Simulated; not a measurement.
# V_Cl (−1) in a 56-atom cell of Li2ZnCl4 (Fd-3m), part 2 of 2

Wanted: the geometry of V_Cl at charge −1 in Li2ZnCl4 (Fd-3m), and the states that it brings. We take a cell of 56 host atoms with 1 Cl taken out.

Plane-wave PAW DFT, PBEsol; relaxation and single points of a defect supercell at fixed charge in a uniform background.

So far: Starting point; Relaxing the atoms, PBEsol.

### Step 3. Levels and charges at this geometry

Level of this step: plane-wave PAW DFT, PBEsol; single point of a charged defect supercell on the structure relaxed with PBEsol.

This run also reports how far each state near the gap is spread.

Input file qm1.point/input.yaml:

```yaml
crystal:
  checkpoint: "../qm1.relax.run"
  host: checkpoint
total_charge: -1
basis:
  ecutwfc: 420
  xc_grid: 2
hamiltonian:
  xc: pbesol
kpoints:
  mp_grid: { grid: [1, 1, 1] }
scf:
  occupations: { method: fixed }
  max_iter: 80
output:
  forces: true
  eigenvalues: true
  charged_corrections:
    epsilon: 3.24
    static_epsilon: 8.06
    defect_position: [0.378276, 0.621724, 0.621724]
  eigenstates: { localisation: true }
  populations: true
  band_densities: [{ bands: [v1, v1] }, { bands: [c1, c1] }]
  write_density: true
  write_potential: true
  volumetric_format: npy
checkpoint:
  read: "../qm1.relax.run"
  write: "../qm1.point.run"
  compress: false
  write_wavefunctions: false
  write_every: 100000
```

Launch:

```bash
$ dft run input.yaml --threads 4 --pin off --max-ram 6594MiB --backend cpu --events-out ev --progress --plain --runs-dir out
```

Numbers of over 12 decimals in the logs are rounded to 6 here.

Output:

```text
[...]
crystal.checkpoint: the structure is that of <dir>, a `relax` run, at its step 12: its result, under pbesol at a charge of -1 e; 55 atoms read, 0 with a starting moment; crystal.structure_sha256 for this input is
[...]
Crystal: 55 atoms, lattice volume = 1070.969 Å³
Basis set: ecut = 420 eV, 20863 PW (Γ), exchange–correlation on 144×144×144 points (8 copies of the dense FFT grid, shifted against one another)
Bands: 236, of which v1, the nominal top of the filled ones, is band 181 counted from 1 (180 counted from 0)
Symmetry: 1 space group operations
[...]
k-points: 1
[...]
Stability of the state it starts from, as read at its close in the unpolarized treatment: not read negative (Ritz values of 1 − χ₀K, real part plus size of imaginary part, from 1.1 to 1.5, by its mixing steps under no symmetry)
[...]
SCF iter   1: F=—  HF=-62457.254853 eV  |F-HF|=—  |Δ(HF+E_count)|=         —  Δρ=8.21e-7  dr2=8.01e-9  ethr=6.99e-12  ⟨swp⟩=3.0  Hψ=574  notcnv=0
[...]
SCF iter   2: F=-62457.254853 eV  HF=-62457.254853 eV  |F-HF|=6.40e-10  |Δ(HF+E_count)|=  8.73e-10  Δρ=4.43e-7  dr2=3.01e-9  ethr=2.21e-12  ⟨swp⟩=7.0  Hψ=1085  notcnv=0
SCF 1 converged in 2 iterations: F = -62457.254853 eV  dr2 = 3.01e-9
[...]
SCF converged after 2 iterations
Free energy (F): -62457.254853 eV
[...]
Internal energy: -62457.254853 eV  (E = F + TS)
E sigma→0 (E₀):  -62457.254853 eV
Fermi energy:    3.710048 eV
[...]
--- Forces (eV/Å), atoms counted from 1 ---
  atom   1  Li     0.00208585    -0.00562766    -0.00234528
  atom   2  Li    -0.00073025     0.00177783     0.00023776
  [... 3 atoms left out ...]
  atom   6  Li     0.00305491    -0.00423682    -0.01217181
  [... 5 atoms left out ...]
  atom  12  Li     0.00132457    -0.00161486    -0.00093027
  [... 9 atoms left out ...]
  atom  22  Zn     0.00341433    -0.00306362     0.00077442
  [... 5 atoms left out ...]
  atom  28  Cl     0.00243577     0.00137936     0.00081305
  [... 3 atoms left out ...]
  atom  32  Cl    -0.00164295     0.00092734     0.00168162
  [... 7 atoms left out ...]
  atom  40  Cl     0.00042583     0.00052021    -0.00077304
  [... 4 atoms left out ...]
  atom  45  Cl    -0.00119803    -0.00031272     0.00066652
  [... 4 atoms left out ...]
  atom  50  Cl    -0.00196976     0.00148638     0.00150839
  [... 4 atoms left out ...]
  atom  55  Cl    -0.00066942     0.00198747     0.00156614
  max |Σ_I F_I| component: 3.99e-5 eV/Å
--- Charged-cell corrections in eV (Makov–Payne, q = -1.000 e, ε = 3.240 of the electrons, 8.060 with the ions) ---
[...]
E_corr1          = +0.616249  (monopole, q²α_M/2εL)
  F Makov-Payne    = n/a  (the rows are of the electrons' constant alone; dft place-levels tells what screens the charge)
[...]
--- Band table (eV) ---
[...]
--- Löwdin populations: 55 sites ---
  site symbol       q [e]
     0     Li      2.3871
     1     Li      2.3459
  [... 3 atoms left out ...]
     5     Li      2.3883
  [... 5 atoms left out ...]
    11     Li      2.3863
  [... 9 atoms left out ...]
    21     Zn     11.6430
  [... 5 atoms left out ...]
    27     Cl      7.5939
  [... 3 atoms left out ...]
    31     Cl      7.5990
  [... 7 atoms left out ...]
    39     Cl      7.5939
  [... 4 atoms left out ...]
    44     Cl      7.5939
  [... 4 atoms left out ...]
    49     Cl      7.5990
  [... 4 atoms left out ...]
    54     Cl      7.5990
  spilling = 0.007027 (of n_electrons = 362.000000)
--- Band densities, each state counted as filled ---
  window                                       electrons  max residual (eV)  cut levels
  bands: [v1, v1]                               2.000000            6.8e-10           0
  bands: [c1, c1]                               2.000000             1.8e-5           0
```

Elapsed: 5.2 s, on 4 threads of Arm Neoverse V2, shared host; peak memory 1.1 GiB.

From eigenstates.tsv, first k-point; energies on the run's zero. The participation number counts the atoms that a state is spread over, of 55; bands count from 0.

| spin | band | energy (eV) | occupation | participation | largest share on | share |
| --- | --- | --- | --- | --- | --- | --- |
| both | 175 | 2.035 | 2.00 | 9.8 | Cl49 | 0.23 |
| both | 176 | 2.036 | 2.00 | 10.1 | Cl53 | 0.20 |
| both | 177 | 2.048 | 2.00 | 8.0 | Cl53 | 0.21 |
| both | 178 | 2.176 | 2.00 | 7.4 | Cl49 | 0.29 |
| both | 179 | 2.177 | 2.00 | 7.3 | Cl53 | 0.26 |
| both | 180 | 3.710 | 2.00 | 3.0 | Zn22 | 0.57 |
| both | 181 | 6.186 | 0.00 | 19.1 | Zn18 | 0.10 |
| both | 182 | 6.611 | 0.00 | 15.8 | Zn21 | 0.13 |
| both | 183 | 7.766 | 0.00 | 17.7 | Zn18 | 0.14 |
| both | 184 | 7.768 | 0.00 | 17.5 | Zn20 | 0.16 |
| both | 185 | 7.794 | 0.00 | 8.7 | Zn22 | 0.29 |

Under PBEsol at the zone centre alone, the highest filled state is spread over 3 of 55 atoms, and the lowest empty one, 2.48 eV above it, is spread over 19 of 55 atoms.

Valence electrons by atom (Löwdin), nearest atoms first, with the excess over far atoms of the same element, which can also hold differences between inequivalent host sites (the log counts sites from 0):

| atom | distance from the centre (Å) | electrons | excess |
| --- | --- | --- | --- |
| Zn22 | 0.96 | 11.643 | 1.010 |
| Li6 | 2.52 | 2.388 | 0.041 |
| Li1 | 2.53 | 2.387 | 0.040 |
| Li12 | 2.55 | 2.386 | 0.039 |
| Cl32 | 3.43 | 7.599 | 0.002 |
| Cl50 | 3.44 | 7.599 | 0.002 |
| Cl55 | 3.44 | 7.599 | 0.002 |
| Cl40 | 3.61 | 7.594 | -0.003 |

Smooth density of the highest filled band in the ac plane at fractional y = 0.622, through the centre, with atoms of Li and Cl within 0.45 Å of it.

Ten even steps from '0' (0.00 Å⁻³) to '9' (0.16 Å⁻³), each cell a mean:
```
00100000000000000000000000000
01210000000000000000000000000
01101200000000000000000000000
00013200000000000000000000000
00011000111110000000000000000
00000001344421000000000000000
00000013567753100000000000000
00000025657974210000000000000
00000125889974210000000000000
00000024689753210000000000000
00000012355432100000000000000
00000000122211000000000000000
00000000001100000000000000000
00000000000000000000000000000
00000000000000000000000000000
00000000000000000000000000000
00000000000000000000000000000
00000000000000000000000000000
00000000000000000000000000000
00000000000000000000000000000
00000000000000000000000000000
00000000000000000000000000000
00000000000000000000000000000
00000000000000000000000000000
```
Columns run along a (10.2 Å), rows up along c (10.2 Å). Atoms in or near the plane, at fractional coordinates: Li at (0.37, 0.38), Li at (0.89, 0.87), Li at (0.13, 0.11), Li at (0.63, 0.63), Cl at (0.88, 0.13), Cl at (0.37, 0.13), Cl at (0.87, 0.63), Cl at (0.13, 0.37), Cl at (0.63, 0.87), Cl at (0.12, 0.88), Cl at (0.62, 0.38).

Smooth density of the lowest empty band in the ac plane at fractional y = 0.622, through the centre, with atoms of Li and Cl within 0.45 Å of it.

Values in units of 1e-2 Å⁻³, 13 rows by 16 columns, each cell a mean:
```
0.0 0.0 0.0 0.0 0.0 0.1 0.3 0.9 0.6 0.4 0.9 0.2 0.0 0.0 0.0 0.0
0.0 0.0 0.0 0.0 0.0 0.0 0.1 0.2 0.2 1.3 0.9 0.2 0.1 0.1 0.1 0.0
0.0 0.0 0.0 0.0 0.0 0.0 0.0 0.0 0.1 0.3 0.1 0.4 0.5 0.3 0.1 0.0
0.0 0.0 0.0 0.0 0.1 0.1 0.1 0.0 0.0 0.0 0.2 0.5 0.5 0.2 0.1 0.1
0.1 0.1 0.0 0.0 0.1 0.1 0.1 0.0 0.0 0.1 0.1 0.2 0.1 0.4 1.3 0.5
0.7 0.4 0.1 0.0 0.0 0.1 0.1 0.0 0.0 0.0 0.0 0.0 0.1 1.0 0.9 0.3
1.0 0.3 0.1 0.0 0.0 0.0 0.0 0.0 0.0 0.0 0.0 0.0 0.0 0.0 0.2 0.9
0.2 1.0 1.2 0.2 0.0 0.0 0.1 0.0 0.0 0.0 0.0 0.0 0.0 0.1 0.3 0.5
0.2 1.4 0.3 0.2 0.3 0.2 0.1 0.0 0.0 0.0 0.1 0.0 0.0 0.0 0.1 0.1
0.0 0.1 0.1 0.5 0.6 0.3 0.1 0.0 0.0 0.0 0.0 0.0 0.0 0.0 0.0 0.0
0.0 0.0 0.2 0.4 0.3 0.1 0.8 0.3 0.0 0.1 0.0 0.0 0.0 0.1 0.0 0.0
0.0 0.1 0.1 0.1 0.1 1.0 1.4 0.4 0.3 0.3 0.1 0.0 0.0 0.0 0.0 0.0
0.0 0.0 0.0 0.0 0.0 0.2 0.2 0.6 1.1 0.5 0.1 0.0 0.0 0.0 0.0 0.0
```
Columns run along a (10.2 Å), rows up along c (10.2 Å). Atoms in or near the plane, at fractional coordinates: Li at (0.37, 0.38), Li at (0.89, 0.87), Li at (0.13, 0.11), Li at (0.63, 0.63), Cl at (0.88, 0.13), Cl at (0.37, 0.13), Cl at (0.87, 0.63), Cl at (0.13, 0.37), Cl at (0.63, 0.87), Cl at (0.12, 0.88), Cl at (0.62, 0.38).

Electrostatic potential energy in the ac plane at fractional y = 0.622, through the centre, with atoms of Li and Cl within 0.45 Å of it. With pseudopotentials it is smooth inside the atoms' cores, unlike the true potential.

Values in eV, 13 rows by 16 columns, each cell a mean:
```
  5 -12 -14   5   9   9   8   6   4  -6 -11   4   7   3  -2   4
 -1 -39 -43  -4   9   9   8   8   2 -36 -45 -11   5  -9 -27  -4
  7  -5  -7   6   7   6   8   9   7  -8 -15   2   7   3  -2   5
  9   9   9   7  -6 -15   0   8   7   4   2   6   6  -2  -3   6
  8   9   9   6  -9 -19  -2   7   5 -14 -23   0  -1 -38 -42  -5
  6   7   8   8   6   5   7   8   6  -3  -7   4   4 -18 -21   1
  4   4   5   8   8   6   5   7   7   2   2   7   8   8   6   5
  3 -26 -35  -5   4 -11 -15   2  -1 -36 -37  -2   8   8   8   7
  4 -27 -37  -6   4 -11 -15   3   1 -27 -29   0   7   8   8   8
  8   5   3   6   7   4   4   7   8   6   5   5   6   6   7   8
  6   0  -3   5   3 -23 -27   0   8   8   8   7   3 -19 -25   0
  4 -16 -24   0   1 -35 -40  -5   7   8   8   8   2 -35 -42  -8
  7   2   0   6   8   2   0   4   5   7   8   9   8   1  -2   6
```
Columns run along a (10.2 Å; values clipped at the 3rd and 97th percentile), rows up along c (10.2 Å). Atoms in or near the plane, at fractional coordinates: Li at (0.37, 0.38), Li at (0.89, 0.87), Li at (0.13, 0.11), Li at (0.63, 0.63), Cl at (0.88, 0.13), Cl at (0.37, 0.13), Cl at (0.87, 0.63), Cl at (0.13, 0.37), Cl at (0.63, 0.87), Cl at (0.12, 0.88), Cl at (0.62, 0.38).

From the caveats of place-levels on the PBEsol run of this state at the zone centre alone, each cut to its opening words:

- charge −1: how wide its charge is, is not read beside other atoms or cores, and a band state would take no correction
- charge −1: its only k-point is the zone centre, where a defect's energies can be off by tenths of an eV or more
- charge −1: its alignment with the host at atomic sites is doubtful: the mean over the far sites moves by +0.0651 eV from their farther parts to their nearer, more than [...]
- charge −1: the far atoms show a dipole or second moment of the defect's charge, for which the correction takes or leaves out 0.057 eV: further moments aren't read, and [...]
- charge −1: its displacements don't fall off away from the defect: farther atoms stand 0.032 Å off the host's places

### Step 4. Results

- charge: −1
- total moment: none, the run has no spin polarisation
- energy gained in the first finished relaxation of this state as set up: 1.54 eV, from the randomly displaced start
- largest displacement from the ideal sites: 1.31 Å
- atoms nearest to the centre: Zn 0.96, Li 2.52, Li 2.53, Li 2.55, Cl 3.43, Cl 3.44, Cl 3.44 Å
- correction by place-levels, image charge and alignment (PBEsol): 0.44 eV
- highest filled state at the first k-point: spread over 3 of 55 atoms
- lowest empty state at the first k-point: 2.48 eV above it, spread over 19 of 55 atoms

**Reading.** At charge −1 the cell relaxes by 1.54 eV from its start (a figure that depends in part on that start) in its first finished relaxation; after the last one (PBEsol) atoms stand up to 1.31 Å from the ideal sites; at the first k-point the highest filled state is spread over 3 of 55 atoms and the lowest empty one lies 2.48 eV above it. place-levels (PBEsol) holds charge −1 at 0 μB, and puts (0/−1) at 3.00 eV (no change of the lowest state) above the valence top, with a gap of 4.19 eV. The energy fell by 1.539 eV from the randomly displaced start; against the sites as typed, Zn22 ends farthest off, by 1.31 Å, once the mean shift is taken out. Keep in mind: sampling at the zone centre alone can move energies of charged and open-shell states by tenths of an eV or more in cells of this size; PBEsol makes the gap too small and tends to spread out bound carriers.

[Logs are printed without paths, hosts, clocks, repeated set-up lines and the standing remarks that a program may print on its own settings, such as how far it seeks lower states.]

[Hosts, paths, dates, database ids (printed as entryN), source tags and the programs' standing remarks are cut or masked in the printed files.]

[A defect's name tells the site on which it was built; relaxed atoms can leave that site.]

[For some hosts the program warned that the k-mesh of the response run may be too coarse for force constants and the static dielectric constant; such warnings are not shown here.]
